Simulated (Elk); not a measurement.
## C: what the settings do to the optical spectrum

Settings are changed, step by step, from a base run on C.

Main program and level: Elk 11.2.3 (patched build); DFT, LDA, all-electron APW+lo, Dirac cores, scalar-relativistic bands, independent-particle optical response without local fields.

## Step 1: The starting structure

It takes space group Fd-3m (No. 227, cubic). The conventional cell has a = 3.567 Å, b = 3.567 Å, c = 3.567 Å, α = 90.00°, β = 90.00°, γ = 90.00°. Nearest to C lie 4 C at 1.54 Å.

As a file:

```cif
data_structure
_symmetry_space_group_name_H-M 'P 1'
_symmetry_Int_Tables_number 1
_cell_length_a 2.5221
_cell_length_b 2.5221
_cell_length_c 2.5221
_cell_angle_alpha 60.000
_cell_angle_beta 60.000
_cell_angle_gamma 60.000
_cell_volume 11.34
loop_
_atom_site_label
_atom_site_type_symbol
_atom_site_fract_x
_atom_site_fract_y
_atom_site_fract_z
_atom_site_occupancy
C1 C 0.75000 0.75000 0.75000 1
C2 C 0.50000 0.50000 0.50000 1
```

## Step 2: Ground state

First the ground state: is it a metal or has it a gap?

This step: DFT, LDA, all-electron APW+lo, Dirac cores, scalar-relativistic bands, ground state (Elk 11.2.3 (patched build)).

File elk.in:

```
tasks
  0
  120

xctype
  3

nempty
  12

lorbcnd
  .true.

rgkmax
  7.0

swidth
  0.0018375

maxscl
  100

epsengy
  1e-05

sppath
  './'

avec
  0.000000000000 3.370080878874 3.370080878874
  3.370080878874 0.000000000000 3.370080878874
  3.370080878874 3.370080878874 0.000000000000

atoms
  1
  'C.in'
  2
  0.750000000000 0.750000000000 0.750000000000   0.000 0.000 0.000
  0.500000000000 0.500000000000 0.500000000000   0.000 0.000 0.000

ngridk
  15 15 15
```

Launch:

```console
$ OMP_NUM_THREADS=4 elk
```

Numbers of over 12 decimals in the logs are rounded to 6 here.

Log:

```text
┌─────────────────────────┐
│ Elk code version 11.2.3 │
└─────────────────────────┘

All units are atomic (Hartree, Bohr, etc.)

┌─────────────────────────────────────────────────┐
│ Ground-state run starting from atomic densities │
└─────────────────────────────────────────────────┘

Lattice vectors :
   0.000000000       3.370080879       3.370080879
   3.370080879       0.000000000       3.370080879
   3.370080879       3.370080879       0.000000000

Reciprocal lattice vectors :
 -0.9322009668      0.9322009668      0.9322009668
[...]
at k-point 1

Charges :
 core                        :    4.000000000
 valence                     :    8.000000000
 interstitial                :    3.217503539
 muffin-tins (core leakage)
  species : 1 (C)
   atom 1                    :    4.391248230     (  0.9241420380E-04)
   atom 2                    :    4.391248230     (  0.9241420380E-04)
 total in muffin-tins        :    8.782496461
 total calculated charge     :    11.99989236
 total charge                :    12.00000000
 error                       :   0.1076404624E-03

┌──────────────────────────────┐
│ Self-consistent loop stopped │
└──────────────────────────────┘

Wrote STATE.OUT
[key lines of the parts left out:]
total energy                :     -75.625503562801
```

Run time: 13 s. Hardware: 4 threads of Intel Xeon at 2.70GHz, shared host; peak memory 0.07 GiB.

Read-outs, printed or worked out from the files:

* total energy: -75.63 Ha
* Fermi energy: 12.33 eV
* DOS at the Fermi level: 2.00e-9 states/eV/cell
* gap on the k-mesh: 4.139 eV
* direct gap on the mesh: 5.553 eV

There is a gap, 4.14 eV on this mesh (points off the mesh can give less), so no carriers' term is needed.

## Step 3: Independent particles

The spectrum is a sum over vertical transitions between filled and empty bands at the fixed density, so many empty bands are needed.

This step: DFT, LDA, all-electron APW+lo, Dirac cores, scalar-relativistic bands, independent-particle optical response without local fields (Elk 11.2.3 (patched build)).

Changes to elk.in since step 2:

```diff
@@ -1,4 +1,6 @@
 tasks
-  0
-  120
+  121
+
+optcomp
+  1 1
 
@@ -17,9 +19,7 @@
 swidth
-  0.0018375
+  0.0055124
 
-maxscl
-  100
-
-epsengy
-  1e-05
+wplot
+  400 100 0
+  0.0 0.58799
```

Launch:

```console
$ OMP_NUM_THREADS=4 elk
```

Log:

```text
┌─────────────────────────────────┐
│ Elk code version 11.2.3 started │
└─────────────────────────────────┘

┌────────────────────┐
│ Current task : 121 │
└────────────────────┘
Info(checkmt): changed muffin-tin radius of species 1 (C) from   1.8000 to   1.4343

Info(findsymcrys): atomic basis shift (lattice) :
  0.3750000000      0.3750000000      0.3750000000
See GEOMETRY.OUT for new atomic positions

Info(dielectric):
 dielectric tensor written to EPSILON_ij.OUT
 optical conductivity written to SIGMA_ij.OUT
 for components
  i = 1, j = 1

┌──────────────────┐
│ Elk code stopped │
└──────────────────┘
```

It took 3.3 s on 4 threads; peak memory 0.03 GiB.

Read-outs, printed or worked out from the files:

* electronic dielectric constant ε∞, mean over x, y and z (by symmetry where fewer were run): 5.902
* main peak of Im epsilon, first axis: 11.00 eV

The Im ε, E ∥ x has structure finer than the step of the table below, so its rows give means over 0.5 eV, whole bins alone (the curve runs from 0 to 16.0 eV). Peaks (eV: height): 11.00: 23.4, 11.84: 20.8, 14.00: 7.99.

Values under the direct gap are tails of Lorentzian lines. Table of Im ε, E ∥ x by photon energy; means over each step:

photon energy (eV), Im ε, E ∥ x and a bar:
```
      0.5        0.0 
      1.0        0.0 
      1.5        0.0 
      2.0        0.0 
      2.5        0.0 
      3.0        0.1 
      3.5        0.1 
      4.0        0.1 
      4.5        0.1 
      5.0        0.2 
      5.5        0.6 #
      6.0        2.2 ###
      6.5        2.1 ###
      7.0        3.5 #####
      7.5        3.3 #####
      8.0        4.1 ######
      8.5        4.4 #######
      9.0        5.5 ########
      9.5        6.1 #########
     10.0        8.4 #############
     10.5       11.4 #################
     11.0       19.6 ##############################
     11.5       15.2 #######################
     12.0       16.4 #########################
     12.5        6.9 ###########
     13.0        5.4 ########
     13.5        5.4 ########
     14.0        7.2 ###########
     14.5        6.0 #########
     15.0        4.3 #######
     15.5        3.3 #####
```

## Step 4: RPA with local fields

Local fields let the induced charge screen the field inside the cell, which as a rule lowers ε, most along directions where the density is uneven.

This step: DFT, LDA, all-electron APW+lo, Dirac cores, scalar-relativistic bands, RPA, optical limit (Elk 11.2.3 (patched build)).

Changes to elk.in since step 3:

```diff
@@ -1,3 +1,9 @@
 tasks
-  121
+  320
+
+fxctype
+  1
+
+gmaxrf
+  2.0
```

Launch:

```console
$ OMP_NUM_THREADS=4 elk
```

Log:

```text
┌─────────────────────────────────┐
│ Elk code version 11.2.3 started │
└─────────────────────────────────┘

┌────────────────────┐
│ Current task : 320 │
└────────────────────┘
Info(checkmt): changed muffin-tin radius of species 1 (C) from   1.8000 to   1.4343

Info(findsymcrys): atomic basis shift (lattice) :
  0.3750000000      0.3750000000      0.3750000000
See GEOMETRY.OUT for new atomic positions

Warning(linengy): could not find 1 linearisation energies in s.c. loop 1

Info(tddftlr):
 Dielectric tensor written to EPSILON_TDDFT_ij.OUT
 Inverse written to EPSINV_TDDFT_ij.OUT
 Macroscopic part written to EPSM_TDDFT_ij.OUT
 for components
  i = 1, j = 1

 Faraday angle parameters Δδ and Δβ written to FARADAY.OUT
 MOKE Kerr angle written to KERR_TDDFT.OUT
 Magnetic linear dichroism (MLD) spectrum written to MLD.OUT

 Note that the q-vector is zero and therefore the head of the
 tensor is a 3 × 3 matrix and the wings are 3 × ngrf matrices

┌──────────────────┐
│ Elk code stopped │
└──────────────────┘
```

Elapsed: 1.8 min, on 4 threads; peak memory 0.04 GiB; 5.8 min of CPU time.

This step gave:

| Item | Value |
| --- | --- |
| electronic dielectric constant ε∞, mean over x, y and z (by symmetry where fewer were run) | 5.750 |

The runs together. Table of Im ε by photon energy; read off at these points:

```csv
photon energy (eV),base run,RPA with local fields
0.00,0,-
0.50,0.00682,0.00651
1.00,0.0139,0.0133
1.50,0.0216,0.0206
2.00,0.0302,0.0288
2.50,0.0403,0.0384
3.00,0.0528,0.0503
3.50,0.0691,0.0658
4.00,0.0924,0.0878
4.50,0.130,0.124
5.00,0.212,0.201
5.50,0.696,0.657
6.00,2.66,2.49
6.50,1.79,1.67
7.00,4.18,3.93
7.50,2.92,2.72
8.00,3.73,3.51
8.50,3.82,3.54
9.00,5.80,5.47
9.50,6.29,5.91
10.00,9.39,8.74
10.50,10.8,10.0
11.00,23.4,22.2
11.50,14.0,13.5
11.84,20.8,20.9
12.00,17.4,18.1
12.50,6.42,6.46
13.00,5.31,5.23
13.50,5.27,5.20
14.00,7.99,8.03
14.50,6.04,6.04
15.00,4.20,4.27
15.50,3.38,3.38
```

ε∞ goes from 5.90 to 5.75 and the main peak stays at 11.0 eV, at 7.2 times the base run's time with the bands' step included (this step alone took 1.8 min, against 3.3 s).

## Step 5: Bootstrap kernel

A long-range kernel whose strength is iterated with ε.

This step: DFT, LDA, all-electron APW+lo, Dirac cores, scalar-relativistic bands, linear-response TDDFT with the bootstrap kernel, optical limit (Elk 11.2.3 (patched build)).

Changes to elk.in since step 4:

```diff
@@ -4,3 +4,3 @@
 fxctype
-  1
+  210
```

Launch:

```console
$ OMP_NUM_THREADS=4 elk
```

Log:

```text
┌─────────────────────────────────┐
│ Elk code version 11.2.3 started │
└─────────────────────────────────┘

┌────────────────────┐
│ Current task : 320 │
└────────────────────┘
Info(checkmt): changed muffin-tin radius of species 1 (C) from   1.8000 to   1.4343

Info(findsymcrys): atomic basis shift (lattice) :
  0.3750000000      0.3750000000      0.3750000000
See GEOMETRY.OUT for new atomic positions

Warning(linengy): could not find 1 linearisation energies in s.c. loop 1
Info(tddftlr): done 10 bootstrap iterations
 head of matrix v⁻¹⸍² f_xc v⁻¹⸍² :   0.1474206996
  multiplied by -4π gives α :   -1.852543148

Info(tddftlr):
 Dielectric tensor written to EPSILON_TDDFT_ij.OUT
 Inverse written to EPSINV_TDDFT_ij.OUT
 Macroscopic part written to EPSM_TDDFT_ij.OUT
 for components
  i = 1, j = 1

 Faraday angle parameters Δδ and Δβ written to FARADAY.OUT
 MOKE Kerr angle written to KERR_TDDFT.OUT
 Magnetic linear dichroism (MLD) spectrum written to MLD.OUT

 Note that the q-vector is zero and therefore the head of the
 tensor is a 3 × 3 matrix and the wings are 3 × ngrf matrices

┌──────────────────┐
│ Elk code stopped │
└──────────────────┘
```

Elapsed: 1.8 min, on 4 threads; peak memory 0.04 GiB; 6 min of CPU time.

This step gave:

```
electronic dielectric constant ε∞, mean over x, y and z (by symmetry where fewer were run) : 6.549
main peak of Im epsilon, first axis                                                        : 10.85 eV
```

The Im ε has structure finer than the step of the table below, so its rows give means over 0.5 eV, whole bins alone (the curve runs from 0.0400 to 16.0 eV). Peaks (eV: height): RPA with local fields 11.00: 22.2, 11.84: 20.9, 14.00: 8.03; bootstrap kernel 10.84: 24.5, 11.68: 15.9.

The runs together. The Im ε by photon energy; means over each step:

```csv
photon energy (eV),RPA with local fields,bootstrap kernel
0.5,0.00652,0.00892
1.0,0.0133,0.0182
1.5,0.0206,0.0284
2.0,0.0289,0.0399
2.5,0.0385,0.0538
3.0,0.0505,0.0711
3.5,0.0661,0.0945
4.0,0.0884,0.129
4.5,0.125,0.187
5.0,0.210,0.327
5.5,0.602,0.997
6.0,2.02,3.39
6.5,1.96,3.31
7.0,3.32,5.36
7.5,3.12,5.30
8.0,3.89,6.29
8.5,4.06,6.90
9.0,5.22,8.76
9.5,5.69,9.81
10.0,7.83,14.3
10.5,10.7,19.1
11.0,18.7,18.9
11.5,14.8,13.5
12.0,16.8,9.81
12.5,6.99,4.49
13.0,5.32,4.09
13.5,5.30,4.55
14.0,7.19,5.83
14.5,5.98,4.56
15.0,4.39,3.26
15.5,3.26,2.56
```

Against “RPA with local fields”: ε∞ goes from 5.75 to 6.55 and the main peak goes from 11.0 to 10.8 eV, at about the same cost with the bands' step included (this step alone took 1.8 min, against 1.8 min).

## Step 6: Ground state with PBE

The potential changes, so the ground state is converged anew from the last density.

This step: DFT, PBE, all-electron APW+lo, Dirac cores, scalar-relativistic bands, ground state (Elk 11.2.3 (patched build)).

Changes to elk.in since step 5:

```diff
@@ -1,15 +1,7 @@
 tasks
-  320
-
-fxctype
-  210
-
-gmaxrf
-  2.0
-
-optcomp
-  1 1
+  1
+  120
 
 xctype
-  3
+  20
 
@@ -25,7 +17,9 @@
 swidth
-  0.0055124
+  0.0018375
 
-wplot
-  400 100 0
-  0.0 0.58799
+maxscl
+  100
+
+epsengy
+  1e-05
```

Launch:

```console
$ OMP_NUM_THREADS=4 elk
```

Log:

```text
52136
 Coulomb potential           :     -97.797737945494
 nuclear-nuclear             :     -28.771549331920
 electron-nuclear            :     -126.42524096958
 Hartree                     :      14.731719780134
 Madelung                    :     -91.566201548615
 xc potential                :     -13.662479040663
 exchange                    :     -10.364248231368
 correlation                 :    -0.445311
 electron entropic           :    -0.33751003049168E-11
 total energy                :     -76.018864207723

[...]
at k-point 1

Charges :
 core                        :    4.000000000
 valence                     :    8.000000000
 interstitial                :    3.210699734
 muffin-tins (core leakage)
  species : 1 (C)
   atom 1                    :    4.394650133     (  0.8936431156E-04)
   atom 2                    :    4.394650133     (  0.8936431156E-04)
 total in muffin-tins        :    8.789300266
 total calculated charge     :    11.99989694
 total charge                :    12.00000000
 error                       :   0.1030559414E-03

┌──────────────────────────────┐
│ Self-consistent loop stopped │
└──────────────────────────────┘

Wrote STATE.OUT
[key lines of the parts left out:]
total energy                :     -76.197693036108
```

Run time: 16 s. Hardware: 4 threads; peak memory 0.07 GiB; 50 s of CPU time.

Read-outs, printed or worked out from the files:

- total energy: -76.20 Ha
- Fermi energy: 12.58 eV
- gap on the k-mesh: 4.170 eV
- direct gap on the mesh: 5.601 eV

With PBE the gap on the mesh is 4.17 eV, against 4.14 eV in the first ground state.

## Step 7: Functional PBE

The cell stays as it is, so only the potential changes with the functional.

This step: DFT, PBE, all-electron APW+lo, Dirac cores, scalar-relativistic bands, independent-particle optical response without local fields (Elk 11.2.3 (patched build)).

Changes to elk.in since step 6:

```diff
@@ -1,4 +1,6 @@
 tasks
-  1
-  120
+  121
+
+optcomp
+  1 1
 
@@ -17,9 +19,7 @@
 swidth
-  0.0018375
+  0.0055124
 
-maxscl
-  100
-
-epsengy
-  1e-05
+wplot
+  400 100 0
+  0.0 0.58799
```

Launch:

```console
$ OMP_NUM_THREADS=4 elk
```

Log:

```text
┌─────────────────────────────────┐
│ Elk code version 11.2.3 started │
└─────────────────────────────────┘

Info(readinput): the functional depends on the density's gradient
 muffin-tin radial points multiplied by    2.00000
 (not where nrmtscf is given)

┌────────────────────┐
│ Current task : 121 │
└────────────────────┘
Info(checkmt): changed muffin-tin radius of species 1 (C) from   1.8000 to   1.4343

Info(findsymcrys): atomic basis shift (lattice) :
  0.3750000000      0.3750000000      0.3750000000
See GEOMETRY.OUT for new atomic positions

Info(dielectric):
 dielectric tensor written to EPSILON_ij.OUT
 optical conductivity written to SIGMA_ij.OUT
 for components
  i = 1, j = 1

┌──────────────────┐
│ Elk code stopped │
└──────────────────┘
```

It took 3 s on 4 threads; peak memory 0.03 GiB.

This step gave:

```
electronic dielectric constant ε∞, mean over x, y and z (by symmetry where fewer were run) : 5.872
main peak of Im epsilon, first axis                                                        : 11.07 eV
```

The Im ε has structure finer than the step of the table below, so its rows give means over 0.5 eV, whole bins alone (the curve runs from 0 to 16.0 eV). Peaks (eV: height): base run 11.00: 23.4, 11.84: 20.8, 14.00: 7.99; functional PBE 11.08: 23.2, 11.92: 21.0, 14.08: 8.07.

The runs together. Table of Im ε by photon energy; means over each step:

```csv
photon energy (eV),base run,functional PBE
0.5,0.00683,0.00671
1.0,0.0139,0.0137
1.5,0.0216,0.0212
2.0,0.0302,0.0296
2.5,0.0404,0.0396
3.0,0.0529,0.0517
3.5,0.0694,0.0677
4.0,0.0930,0.0902
4.5,0.132,0.127
5.0,0.222,0.207
5.5,0.639,0.581
6.0,2.15,1.99
6.5,2.10,2.02
7.0,3.55,3.55
7.5,3.34,3.13
8.0,4.13,4.19
8.5,4.36,4.25
9.0,5.54,5.61
9.5,6.07,5.94
10.0,8.39,8.19
10.5,11.4,10.6
11.0,19.6,19.5
11.5,15.2,14.8
12.0,16.4,17.7
12.5,6.91,7.48
13.0,5.38,5.11
13.5,5.36,5.20
14.0,7.16,7.18
14.5,5.96,6.10
15.0,4.33,4.63
15.5,3.25,3.22
```

ε∞ goes from 5.90 to 5.87 and the main peak goes from 11.0 to 11.1 eV, at about the same cost with the bands' step included (this step alone took 3 s, against 3.3 s).

## Step 8: Ground state with TB-mBJ

This step: DFT, mBJ, all-electron APW+lo, Dirac cores, scalar-relativistic bands, ground state (Elk 11.2.3 (patched build)).

Changes to elk.in since step 7:

```diff
@@ -1,9 +1,10 @@
 tasks
-  121
-
-optcomp
-  1 1
+  1
+  120
 
 xctype
-  20
+  100 208 12
+
+metagga
+  .true.
 
@@ -19,7 +20,9 @@
 swidth
-  0.0055124
+  0.0018375
 
-wplot
-  400 100 0
-  0.0 0.58799
+maxscl
+  100
+
+epsengy
+  1e-05
```

Launch:

```console
$ OMP_NUM_THREADS=4 elk
```

Log:

```text
       :     -127.33393866343
 Hartree                     :      14.827226884601
 Madelung                    :     -92.023010871302
 xc potential                :     -14.494806167414
 exchange                    :      0.000000
 correlation                 :      0.000000
 electron entropic           :    -0.33729932514136E-11
 total energy                :     -64.815714050538

Density of states at Fermi energy :   0.5440109454E-07
 (states/Hartree/unit cell)

Estimated indirect band gap :   0.1534396334
 from k-point 1 to k-point 53
[...]
valence                     :    8.000000000
 interstitial                :    3.229345238
 muffin-tins (core leakage)
  species : 1 (C)
   atom 1                    :    4.385327381     (  0.7560143168E-04)
   atom 2                    :    4.385327381     (  0.7560143168E-04)
 total in muffin-tins        :    8.770654762
 total calculated charge     :    11.99996466
 total charge                :    12.00000000
 error                       :   0.3534072565E-04

Tran-Blaha '09 constant c :    1.267799570

┌──────────────────────────────┐
│ Self-consistent loop stopped │
└──────────────────────────────┘

Wrote STATE.OUT
[key lines of the parts left out:]
total energy                :     -65.201488475012
```

It took 34 s on 4 threads; peak memory 0.1 GiB; 1.8 min of CPU time.

This step gave:

- Fermi energy: 12.39 eV
- gap on the k-mesh: 5.060 eV
- direct gap on the mesh: 6.729 eV

With TB-mBJ the gap on the mesh is 5.06 eV, against 4.14 eV in the first ground state.

## Step 9: Functional TB-mBJ

TB-mBJ opens gaps towards measured values at semilocal cost, and tends to narrow the bands.

This step: DFT, mBJ, all-electron APW+lo, Dirac cores, scalar-relativistic bands, independent-particle optical response without local fields (Elk 11.2.3 (patched build)).

Changes to elk.in since step 8:

```diff
@@ -1,4 +1,6 @@
 tasks
-  1
-  120
+  121
+
+optcomp
+  1 1
 
@@ -20,9 +22,7 @@
 swidth
-  0.0018375
+  0.0055124
 
-maxscl
-  100
-
-epsengy
-  1e-05
+wplot
+  400 100 0
+  0.0 0.58799
```

Launch:

```console
$ OMP_NUM_THREADS=4 elk
```

Log:

```text
┌─────────────────────────────────┐
│ Elk code version 11.2.3 started │
└─────────────────────────────────┘

Info(readinput): parameters set by metagga option
 lmaxi : 2
 gmaxvr :    16.00000000
 nrmtscf :    3.000000000
 msmgmt : 4
 epspot :    1000000.000
 epsengy :   0.1000000000E-05
 rminall :   0.1000000000E-04

┌────────────────────┐
│ Current task : 121 │
└────────────────────┘
Info(checkmt): changed muffin-tin radius of species 1 (C) from   1.8000 to   1.4343

Info(findsymcrys): atomic basis shift (lattice) :
  0.3750000000      0.3750000000      0.3750000000
See GEOMETRY.OUT for new atomic positions

Info(dielectric):
 dielectric tensor written to EPSILON_ij.OUT
 optical conductivity written to SIGMA_ij.OUT
 for components
  i = 1, j = 1

┌──────────────────┐
│ Elk code stopped │
└──────────────────┘
```

It took 3 s on 4 threads; peak memory 0.03 GiB; 11 s of CPU time.

Read-outs, printed or worked out from the files:

* electronic dielectric constant ε∞, mean over x, y and z (by symmetry where fewer were run): 5.234
* main peak of Im epsilon, first axis: 11.90 eV

TB-mBJ gaps from this build of Elk lie 0.1 to 0.25 eV off published all-electron values in test cases.

The Im ε has structure finer than the step of the table below, so its rows give means over 0.5 eV, whole bins alone (the curve runs from 0 to 16.0 eV). Peaks (eV: height): base run 11.00: 23.4, 11.84: 20.8, 14.00: 7.99; functional TB-mBJ 11.88: 21.3, 12.72: 20.3, 14.92: 8.37.

The runs together. Im ε against photon energy; means over each step:

```csv
photon energy (eV),base run,functional TB-mBJ
0.5,0.00683,0.00463
1.0,0.0139,0.00938
1.5,0.0216,0.0144
2.0,0.0302,0.0199
2.5,0.0404,0.0260
3.0,0.0529,0.0331
3.5,0.0694,0.0416
4.0,0.0930,0.0521
4.5,0.132,0.0658
5.0,0.222,0.0849
5.5,0.639,0.114
6.0,2.15,0.172
6.5,2.10,0.402
7.0,3.55,1.40
7.5,3.34,1.88
8.0,4.13,3.07
8.5,4.36,3.13
9.0,5.54,3.80
9.5,6.07,4.31
10.0,8.39,5.51
10.5,11.4,5.80
11.0,19.6,8.64
11.5,15.2,12.2
12.0,16.4,17.8
12.5,6.91,16.4
13.0,5.38,13.5
13.5,5.36,5.59
14.0,7.16,4.52
14.5,5.96,5.25
15.0,4.33,7.45
15.5,3.25,5.44
```

ε∞ goes from 5.90 to 5.23 and the main peak goes from 11.0 to 11.9 eV, at 2.2 times the base run's time with the bands' step included (this step alone took 3 s, against 3.3 s).

(Continued in part 2 of 2.)

[Machine, clock and banner lines and Python warnings are left out of the logs.]

[Logs are printed without paths, hosts, clocks, repeated set-up lines and the standing remarks that a program may print on its own settings, such as how far it seeks lower states.]

[Hosts, paths, dates, database ids (printed as entryN), source tags and the programs' standing remarks are cut or masked in the printed files.]
